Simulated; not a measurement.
# EuS: parallel and opposed starts

Aim: find out whether EuS carries moments, and which collinear order costs least.

Method: PBEsol with U = 4.8 eV on Eu f; plane-wave spin-polarised DFT, collinear, default PAW files, self-consistent single point.

The database entry behind the starting cell differs from later determinations by our own check (0.1 to 0.3 % short, probably kX units), so it need not match the best structure at ambient conditions.

## Step 1: Set-up

It takes space group Fm-3m (No. 225, cubic). Conventional cell: a = 5.957 Å, b = 5.957 Å, c = 5.957 Å, α = 90.00°, β = 90.00°, γ = 90.00°. Nearest to Eu lie 6 S at 2.98 Å. S has 6 Eu at 2.98 Å nearest. Farther neighbours and most contacts between anions are not listed.

## Step 2: Order 1, typed as ferro +

The density is converged from the given moments; the state reached depends on that start.

All moments start parallel, the simplest order.

File input.yaml:

```yaml
crystal:
  lattice:
    - [0.0, 2.9785, 2.9785]
    - [2.9785, 0.0, 2.9785]
    - [2.9785, 2.9785, 0.0]
  atoms:
    - { symbol: Eu, position: [0.0, 0.0, 0.0], spin: 7.0 }
    - { symbol: S, position: [0.5, 0.5, 0.5] }
magnetization:
  spin_polarized: true
kpoints:
  mp_grid: { grid: [8, 8, 8] }
hamiltonian:
  xc: pbesol
  hubbard: { sites: [{ species: Eu, l: f, u_eff: 4.8 }] }
scf:
  occupations: { method: fermi_dirac, width: 0.05 }
checkpoint:
  write: ground.run
  compress: false
  write_wavefunctions: false
  write_every: 100000
```

Run with:

```console
> dft run input.yaml --threads 4 --pin off --max-ram 8192MiB --backend cpu --events-out ev --progress --plain --runs-dir out
```

Numbers of over 12 decimals in the logs are rounded to 6 here.

The program printed:

```text
Eu: projections on atomic orbitals take those of the free atom [Kr 4d10] 4f7 5s2 5p6 5d0 6s2, of charge +0.00 (hamiltonian.pseudopotentials.projection_atoms); the dataset's partial waves leave at most 1.0e-3 of an orbital's norm unspanned inside its sphere
S: projections on atomic orbitals take those of the free atom [Ne] 3s2 3p4, of charge +0.00 (hamiltonian.pseudopotentials.projection_atoms); the dataset's partial waves leave at most 1.6e-7 of an orbital's norm unspanned inside its sphere
Engine: dft, aarch64-unknown-linux-gnu
Pseudopotentials: kind: paw
Pseudopotential: Eu, paw, valence charge 17, recommended cutoff 420 eV (normal), Eu.paw
Pseudopotential: S, paw, valence charge 6, recommended cutoff 420 eV (normal), S.paw
Functional definition: PBEsol
  exchange = pbesol_x
  correlation = pbesol_c
Crystal: 2 atoms, lattice volume = 52.847 Å³
Basis set: ecut = 420 eV, 1037 PW (Γ)
Bands: 22, of which v1, the nominal top of the filled ones, is band 12 counted from 1 (11 counted from 0)
Symmetry: 48 space group operations
Space group: Fm-3m (ITA 225), of the structure as read, at distance tolerance 3.8e-5 Å
Magnetic group: BNS 225.116 (UNI 1618), of the structure as read, at distance tolerance 3.8e-5 Å
k-points: 29 of 512
Non-local potential: Eu, projectors of the file, l = 0: 3, l = 1: 2, l = 2: 2, l = 3: 3
Non-local potential: S, projectors of the file, l = 0: 2, l = 1: 2, l = 2: 2
PAW form: soft (Blöchl's): semilocal exchange-correlation on the pseudo side does not see the compensation charge
PAW frozen core: Eu, regenerated for the run's functional, and the local potential with it (the file was generated under x = pbe(κ = 0.804, μ = 0.219515), c = pbe(β = 0.066725))
PAW frozen core: S, regenerated for the run's functional, and the local potential with it (the file was generated under x = pbe(κ = 0.804, μ = 0.219515), c = pbe(β = 0.066725))
PAW one-centre angular grid: Eu, 590 points (default); XC on 64 Gauss nodes
PAW one-centre angular grid: S, 110 points (default); XC on 64 Gauss nodes
Initial density: superposition of atomic densities (chi_scale 0.1, normalization cell)
Initial wavefunctions: pseudopotential atomic-orbital guess
Functional: x = pbesol(κ = 0.804, μ = 0.123457), c = pbesol(β = 0.046)
SCF iter   1: F=—  HF=-9552.186009 eV  |F-HF|=—  |Δ(HF+E_count)|=         —  Δρ=4.86e-2 (↑4.86e-2 ↓3.32e-2)  dr2=1.56e0  dr2_m=4.59e-1  M=6.971 μB ∫|m|=7.047 μB  β_m=0.30  ethr=3.10e-3  ⟨swp⟩=6.0  Hψ=6371  notcnv=0  defer=3
preconditioner: auto → none  [insulator: Δε(μ)=0.141 eV  Ē_g=14.165 eV  σ=0.050 eV  W_gap=0.61  n_scr=14 (ndim 8)  ℏωp=23.4 eV  f_vac=0.000  D(μ)=0.22/eV (n_scr^D=0)  ε∞_Penn≈3.7]
SCF iter   2: F=—  HF=-9552.279972 eV  |F-HF|=—  |Δ(HF+E_count)|=   9.40e-2  Δρ=2.56e-2 (↑2.56e-2 ↓1.99e-2)  dr2=2.39e-1  dr2_m=1.92e-1  M=6.981 μB ∫|m|=7.073 μB  β_m=0.41  ethr=3.10e-3  ⟨swp⟩=3.1  Hψ=3174  notcnv=0  defer=5
SCF iter   3: F=—  HF=-9553.028660 eV  |F-HF|=—  |Δ(HF+E_count)|=   7.49e-1  Δρ=1.36e-2 (↑1.36e-2 ↓8.31e-3)  dr2=4.98e-2  dr2_m=4.49e-2  M=6.997 μB ∫|m|=7.121 μB  β_m=0.57  ethr=1.04e-3  ⟨swp⟩=2.7  Hψ=2547  notcnv=0
SCF iter   4: F=—  HF=-9553.415539 eV  |F-HF|=—  |Δ(HF+E_count)|=   3.87e-1  Δρ=6.33e-3 (↑6.33e-3 ↓2.26e-3)  dr2=1.50e-2  dr2_m=6.56e-3  M=7.000 μB ∫|m|=7.153 μB  β_m=0.77  ethr=2.17e-4  ⟨swp⟩=3.0  Hψ=2863  notcnv=0
SCF iter   5: F=—  HF=-9553.458972 eV  |F-HF|=—  |Δ(HF+E_count)|=   4.34e-2  Δρ=4.78e-3 (↑4.78e-3 ↓1.31e-3)  dr2=1.71e-2  dr2_m=2.75e-3  M=7.000 μB ∫|m|=7.154 μB  β_m=0.72  ethr=6.51e-5  ⟨swp⟩=2.4  Hψ=2646  notcnv=0
SCF iter   6: F=—  HF=-9553.458225 eV  |F-HF|=—  |Δ(HF+E_count)|=   7.47e-4  Δρ=1.57e-3 (↑1.57e-3 ↓2.77e-4)  dr2=1.31e-3  dr2_m=3.04e-4  M=7.000 μB ∫|m|=7.143 μB  β_m=0.73  ethr=6.51e-5  ⟨swp⟩=3.3  Hψ=3072  notcnv=0
SCF iter   7: F=—  HF=-9553.458940 eV  |F-HF|=—  |Δ(HF+E_count)|=   7.14e-4  Δρ=5.81e-4 (↑5.81e-4 ↓8.54e-5)  dr2=1.64e-4  dr2_m=4.38e-5  M=7.000 μB ∫|m|=7.143 μB  β_m=0.87  ethr=5.70e-6  ⟨swp⟩=2.5  Hψ=2669  notcnv=0
SCF iter   8: F=—  HF=-9553.459035 eV  |F-HF|=—  |Δ(HF+E_count)|=   9.55e-5  Δρ=1.83e-4 (↑1.83e-4 ↓1.31e-5)  dr2=1.57e-5  dr2_m=4.05e-6  M=7.000 μB ∫|m|=7.142 μB  β_m=0.93  ethr=7.13e-7  ⟨swp⟩=2.2  Hψ=2355  notcnv=0
Initial density: handed on by an earlier stage of this run
iter 1 solved again at ethr=1.11e-7 eV; its pass at ethr=4.35e-6 eV (dr2=2.55e-5 eV) is discarded
SCF iter   1: F=—  HF=-9553.459046 eV  |F-HF|=—  |Δ(HF+E_count)|=         —  Δρ=7.36e-5 (↑7.36e-5 ↓1.45e-5)  dr2=2.84e-6  dr2_m=6.62e-7  M=7.000 μB ∫|m|=7.142 μB  ethr=1.11e-7  ⟨swp⟩=2.0  Hψ=10213  notcnv=0
iteration 1: the SCF starts in the orbital order of the open f shells that the search before it chose, by its bands or by converging an SCF in each of two, with that order's moments; no other order was found more than 0.2 meV higher (one found slightly lower counts as degenerate)
preconditioner: auto → none  [insulator: Δε(μ)=0.310 eV  Ē_g=13.815 eV  σ=0.050 eV  W_gap=0.91  n_scr=14 (ndim 8)  ℏωp=23.4 eV  f_vac=0.000  D(μ)=0.01/eV (n_scr^D=0)  ε∞_Penn≈3.9]
SCF iter   2: F=—  HF=-9553.459050 eV  |F-HF|=—  |Δ(HF+E_count)|=   3.98e-6  Δρ=1.17e-4 (↑1.17e-4 ↓2.44e-5)  dr2=1.04e-5  dr2_m=1.20e-6  M=7.000 μB ∫|m|=7.142 μB  β_m=0.30  ethr=1.24e-8  ⟨swp⟩=2.1  Hψ=1949  notcnv=0
SCF iter   3: F=—  HF=-9553.459047 eV  |F-HF|=—  |Δ(HF+E_count)|=   3.61e-6  Δρ=1.59e-5 (↑1.59e-5 ↓5.07e-6)  dr2=9.53e-8  dr2_m=3.89e-8  M=7.000 μB ∫|m|=7.142 μB  β_m=0.29  ethr=4.35e-10  ⟨swp⟩=3.4  Hψ=5682  notcnv=0
SCF iter   4: F=-9553.459047 eV  HF=-9553.459047 eV  |F-HF|=8.90e-9  |Δ(HF+E_count)|=   2.90e-8  Δρ=4.55e-6 (↑4.55e-6 ↓3.84e-6)  dr2=1.71e-9  dr2_m=6.85e-9  M=7.000 μB ∫|m|=7.142 μB  ethr=4.14e-10  ⟨swp⟩=3.2  Hψ=3191  notcnv=0
SCF 1 converged in 4 iterations: F = -9553.459047 eV  dr2 = 1.71e-9
  greatest PAW one-centre occupation: 1.000 electrons in one spin orbital (limit 2), on the Eu atom at site 0 (counted from 0), in its partial waves of l = 0
SCF converged after 12 iterations (8 of them in the search for the orbital order of the open f shells)
Magnetization: 7.0000 μB (15.0000 up, 8.0000 down)
Absolute magnetization: 7.1420 μB (∫|ρ↑−ρ↓|, with the PAW one-centre terms)
Spin contamination: 0.0098 ħ² per cell (⟨S²⟩ above its minimum at these occupations)
Per-site moments (μB) at R_I (Å): [(6.850475, 1.22863125), (-0.066921, 1.22863125)]
Free energy (F): -9553.459047 eV
Harris-Foulkes:  -9553.459047 eV  (|F-HF|=8.90e-9)
Internal energy: -9553.458894 eV  (E = F + TS)
E sigma→0 (E₀):  -9553.458970 eV
Entropy (-TS):   -0.000153 eV (-0.077 meV/atom)
Fermi energy:    9.275467 eV
--- Per-component energies (eV) ---
  E_band       = -17.920298
  E_kinetic    = 458.000491
  E_local      = -2165.550720  (includes V_loc(G=0)·N_el)
  E_nonlocal   = 510.370916
  E_hartree    = 859.697736
  E_xc         = -272.087161
  E_vxc        = -289.817168  (∫ρ·V_xc dr)
  E_hubbard    = 0.136760  (on-site DFT+U / exact-exchange correction)
  E_vhub       = -16.460390  (the Hubbard potential's part of the band-sum identity)
  E_paw        = -6875.031015  (= ΣΔE_a)
  E_vpaw       = -233.858692  (= ΣTr[D̂ρ^β])
  E_aug_tail   = 0.000001  (compensation charges beyond the density's cutoff)
  E_ewald      = -2069.644683
  E_core_change = 0.648780  (= ΣΔE_core)
  E_smearing   = -0.000153  (= −TS)
  E_closure    = 0.000000  (closes the sum)
  Σ components = -9553.459047   (vs F -9553.459047, Δ=0.00e0)
--- Band table (eV; the first three rows and the last of 58) ---
  k-point 0 ↑: bands = [... 8 lower, 8.1456, 8.3499, 8.3499, 8.3499, 9.1284, 9.1284, 9.1284, 11.0096, ... 6 higher]
  k-point 1 ↑: bands = [... 8 lower, 8.1555, 8.3239, 8.3239, 8.3507, 8.7927, 8.8872, 8.8872, 11.3536, ... 6 higher]
  k-point 2 ↑: bands = [... 8 lower, 8.1754, 8.2684, 8.2684, 8.3526, 8.4900, 8.5460, 8.5460, 11.6895, ... 6 higher]
  k-point 28 ↓: bands = [... 8 lower, 12.5508, 12.5508, 14.5665, 15.1724, 16.3715, 17.4751, 17.4751, 17.7140, ... 6 higher]
Occupation matrices written to <dir>
```

Elapsed: 4 s, on 4 threads of Arm Neoverse V2, shared host; peak memory 0.41 GiB.

Site moment by atom:

```csv
atom,site moment (μB)
Eu1,6.85
S2,-0.07
```

The run ends ferromagnetic, with moments up to 6.85 μB.

## Step 3: Order 2, typed as antiferro q=(0,1/2,1/2) +−

Wavevectors q are in fractions of the reciprocal vectors of the first cell as typed.

Opposed moments come next.

This order needs a doubled cell of 4 atoms.

input.yaml, the sections that differ from step 2:

```yaml
crystal:
  lattice:
    - [0.0, 2.9785, 2.9785]
    - [5.957, 0.0, 5.957]
    - [5.957, 2.9785, 2.9785]
  atoms:
    - { symbol: Eu, position: [0.0, 0.0, 0.0], spin: 7.0 }
    - { symbol: Eu, position: [0.0, 0.5, 0.0], spin: -7.0 }
    - { symbol: S, position: [0.5, 0.0, 0.5] }
    - { symbol: S, position: [0.5, 0.5, 0.5] }
# magnetization, kpoints, hamiltonian, scf, checkpoint: as in step 2
```

The program printed:

```text
basis.fft_grid_basis auto: the FFT boxes are laid along the combinations [[1, 0, 0], [0, 1, -1], [-1, 0, 1]] of the cell's own vectors, 4.212, 4.212 and 5.957 Å long. The dense box has 30×30×40 points. Along the cell's own vectors, as sized, it would have 30×60×50, 2.50 times as many. basis.fft_grid_basis: typed keeps the cell's own vectors: state it where this run's energies or levels are differenced outside the engine with another run's, or held beside a run that keeps those vectors.
[...]
Crystal: 4 atoms, lattice volume = 105.695 Å³
Basis set: ecut = 420 eV, 2071 PW (Γ), FFT grids on a1, a2−a3, −a1+a3
Bands: 39, of which v1, the nominal top of the filled ones, is band 23 counted from 1 (22 counted from 0)
Symmetry: 16 space group operations
[...]
k-points: 75 of 512
[...]
Starting magnetic order: antiferromagnet; a translation exchanges its spin sublattices: spin-degenerate at every k-point
[...]
SCF iter   1: F=—  HF=-19104.059772 eV  |F-HF|=—  |Δ(HF+E_count)|=         —  Δρ=4.22e-2 (↑4.22e-2 ↓4.21e-2)  dr2=3.14e0  dr2_m=9.52e-1  M=0.001 μB ∫|m|=13.733 μB  β_m=0.30  ethr=3.10e-3  ⟨swp⟩=6.0  Hψ=23609  notcnv=0  defer=75
[...]
spin=Collinear: Kerker preconditioning applied to the charge; magnetization (m = ρ↑ − ρ↓) channel mixes plain (no charge-response kernel on spin).
SCF iter   2: F=—  HF=-19104.568344 eV  |F-HF|=—  |Δ(HF+E_count)|=   5.09e-1  Δρ=2.81e-2 (↑2.80e-2 ↓2.81e-2)  dr2=1.48e0  dr2_m=4.32e-1  M=-0.000 μB ∫|m|=13.799 μB  β_m=0.52  ethr=3.10e-3  ⟨swp⟩=3.0  Hψ=11989  notcnv=0  defer=3
[...]
SCF iter   1: F=—  HF=-19106.898346 eV  |F-HF|=—  |Δ(HF+E_count)|=         —  Δρ=3.05e-4 (↑3.05e-4 ↓2.46e-4)  dr2=1.90e-4  dr2_m=3.27e-5  M=-0.000 μB ∫|m|=14.078 μB  ethr=4.22e-7  ⟨swp⟩=3.5  Hψ=42940  notcnv=0  defer=2
[...]
spin=Collinear: Resta preconditioning applied to the charge; magnetization (m = ρ↑ − ρ↓) channel mixes plain (no charge-response kernel on spin).
SCF iter   2: F=—  HF=-19106.898630 eV  |F-HF|=—  |Δ(HF+E_count)|=   2.84e-4  Δρ=5.68e-4 (↑5.68e-4 ↓4.04e-4)  dr2=6.96e-4  dr2_m=7.88e-5  M=0.000 μB ∫|m|=14.081 μB  β_m=0.30  ethr=4.12e-7  ⟨swp⟩=3.3  Hψ=12207  notcnv=0
[...]
SCF iter   8: F=-19106.898382 eV  HF=-19106.898382 eV  |F-HF|=1.01e-7  |Δ(HF+E_count)|=   2.38e-8  Δρ=6.32e-6 (↑4.01e-6 ↓6.32e-6)  dr2=7.18e-8  dr2_m=1.05e-8  M=-0.000 μB ∫|m|=14.078 μB  ethr=1.87e-11  ⟨swp⟩=3.0  Hψ=19925  notcnv=0
SCF 1 converged in 8 iterations: F = -19106.898382 eV  dr2 = 7.18e-8
[...]
SCF converged after 16 iterations (8 of them in the search for the orbital order of the open f shells)
an eigenvalue changed by more than its tolerance at an iteration that met the thresholds in force, so the SCF went on 2 times, its first undamped step at iteration 7 of the SCF that gives the result: the last check found none over its tolerance
Magnetization: -0.0000 μB (23.0000 up, 23.0000 down)
Absolute magnetization: 14.0781 μB (∫|ρ↑−ρ↓|, with the PAW one-centre terms)
[...]
Per-site moments (μB) at R_I (Å): [(6.843307, 1.228631), (-6.843346, 1.22863125), (0.023596, 1.22863125), (-0.023589, 1.228631)]
Free energy (F): -19106.898382 eV
[...]
Internal energy: -19106.898368 eV  (E = F + TS)
E sigma→0 (E₀):  -19106.898375 eV
Entropy (-TS):   -0.000013 eV (-0.003 meV/atom)
Fermi energy:    9.319783 eV
[...]
--- Band table (eV; the first three rows and the last of 150) ---
  k-point 0 ↑: bands = [... 19 lower, 8.4630, 8.8119, 8.9341, 8.9341, 9.6551, 11.2251, 11.6690, 11.6690, ... 12 higher]
  k-point 1 ↑: bands = [... 19 lower, 8.4270, 8.6221, 8.6895, 8.7679, 10.1811, 11.6216, 11.9409, 11.9957, ... 12 higher]
  k-point 2 ↑: bands = [... 19 lower, 8.3693, 8.4261, 8.4602, 8.5243, 11.2567, 11.9149, 12.6591, 12.7382, ... 12 higher]
  k-point 74 ↓: bands = [... 19 lower, 8.3196, 8.3511, 8.3605, 8.4753, 12.0235, 12.0235, 12.6974, 12.6974, ... 12 higher]
Occupation matrices written to <dir>
```

Elapsed: 30 s, on 4 threads; peak memory 0.81 GiB.

Site moment by atom:

```csv
atom,site moment (μB)
Eu1,6.84
Eu2,-6.84
S3,0.02
S4,-0.02
```

The run ends antiferromagnetic, with moments up to 6.84 μB, 4.93 meV an atom above the first run in free energy.

## Step 4: Start 3: antiferro q=(0,0,1/2) +−

The density is converged from the given moments; the state reached depends on that start.

The cell is doubled to 4 atoms to hold this order.

This run holds the same structure in another cell (b 8.424 → 4.212 Å, c 7.296 → 8.424 Å, α 30.0 → 60.0°, β 54.7 → 60.0°).

input.yaml, the sections that differ from step 3:

```yaml
crystal:
  lattice:
    - [0.0, 2.9785, 2.9785]
    - [2.9785, 0.0, 2.9785]
    - [5.957, 5.957, 0.0]
  atoms:
    - { symbol: Eu, position: [0.0, 0.0, 0.0], spin: 7.0 }
    - { symbol: Eu, position: [0.0, 0.0, 0.5], spin: -7.0 }
    - { symbol: S, position: [0.5, 0.5, 0.25] }
    - { symbol: S, position: [0.5, 0.5, 0.75] }
# magnetization, kpoints, hamiltonian, scf, checkpoint: as in step 3
```

The program printed:

```text
[...]
Crystal: 4 atoms, lattice volume = 105.695 Å³
Basis set: ecut = 420 eV, 2093 PW (Γ)
Bands: 39, of which v1, the nominal top of the filled ones, is band 23 counted from 1 (22 counted from 0)
Symmetry: 12 space group operations
[...]
k-points: 65 of 512
[...]
k-point 1 ↑: bands = [... 19 lower, 8.3861, 8.7374, 8.7913, 8.7913, 11.4193, 11.6986, 11.7249, 11.7249, ... 12 higher]
  k-point 2 ↑: bands = [... 19 lower, 8.3861, 8.6265, 8.7051, 8.7051, 11.5765, 11.9108, 11.9108, 12.0655, ... 12 higher]
  k-point 64 ↓: bands = [... 19 lower, 8.3451, 8.3538, 8.3722, 8.3846, 12.2348, 12.6771, 12.6826, 12.7732, ... 12 higher]
Occupation matrices written to <dir>
[key lines of the parts left out:]
SCF converged after 13 iterations (8 of them in the search for the orbital order of the open f shells)
Magnetization: 0.0000 μB (23.0000 up, 23.0000 down)
Free energy (F): -19106.904060 eV
Fermi energy:    9.284716 eV
```

It took 22 s on 4 threads; peak memory 0.76 GiB; 82 s of CPU time.

Site moment by atom:

```csv
atom,site moment (μB)
Eu1,6.85
Eu2,-6.85
S3,0.00
S4,0.00
```

The run ends antiferromagnetic, with moments up to 6.85 μB, 3.51 meV an atom above the first run in free energy.

## Step 5: Energies of the orders

Lowest of the starts tried; no proof of the ground state. Ranking, by row:

```csv
typed order,final state,order kept,energy over the lowest (meV an atom),energy (meV a magnetic atom),largest moment (μB),net moment (μB a cell),atoms
ferro +,ferromagnetic,yes,0,0,6.85,7,2
"antiferro q=(0,0,1/2) +-",antiferromagnetic,yes,3.508,7.017,6.851,0,4
"antiferro q=(0,1/2,1/2) +-",antiferromagnetic,yes,4.928,9.856,6.843,0,4
```

## Step 6: Do the couplings give these energies?

Couplings from a run on the lowest state (constrained moments), the nearest shells, then any above a tenth of the largest J:

```csv
pair,distance (Å),mean J (meV),range within the shell (meV)
Eu–Eu,4.21,0.600,0
Eu–Eu,5.96,0.0356,0
Eu–Eu,7.30,0.00365,0
Eu–Eu,8.42,0.0111,0
Eu–Eu,9.42,0.00369,0
Eu–Eu,10.32,-3.0e-5,0
```

With E = −Σ J e·e over ordered pairs, summed pair by pair out to 11.14 Å, the orders cost (meV a magnetic atom):

```csv
typed order,self-consistent,from the couplings
ferro +,0.0,0.0
"antiferro q=(0,0,1/2) +-",7.0,7.8
"antiferro q=(0,1/2,1/2) +-",9.9,9.8
```

## Step 7: Results

```
lowest state found                : ferromagnetic (typed ferro +)
largest site moment in that state : 6.85 μB
net moment a cell in that state   : 7 μB
next state                        : antiferromagnetic, 7.02 meV a magnetic atom higher
```

What this shows: Of the runs that finished, the ferromagnetic state from the start «ferro +» lies lowest, with moments up to 6.85 μB, 7.0 meV a magnetic atom below the next, an antiferromagnetic state. The moments on Eu change by no more than 1 % between the orders, so they keep their size. The couplings rank the orders as the self-consistent runs do; the largest miss is 0.788 meV, on an order at 7.02 meV.

To bear in mind: The k meshes of the cells are not all equivalent, which blurs small differences. Only 3 distinct collinear end states were compared; further patterns, canted and longer-period orders are not in the ranking. The cell is a database entry; whether it is the phase that this substance takes at low temperature was not checked, so the results belong to this structure alone. The 4f shell is half filled, so it carries no orbital moment to first order.

[Logs and program files are shortened in this print: banners, set-up blocks, solver, clock and traceback lines can be left out without a mark of their own.]

[Logs are printed without paths, hosts, clocks, repeated set-up lines and the standing remarks that a program may print on its own settings, such as how far it seeks lower states.]

[Hosts, paths, dates, database ids (printed as entryN), source tags and the programs' standing remarks are cut or masked in the printed files.]

[Where a cell is said to come from a database of computed structures, the database is the Materials Project.]
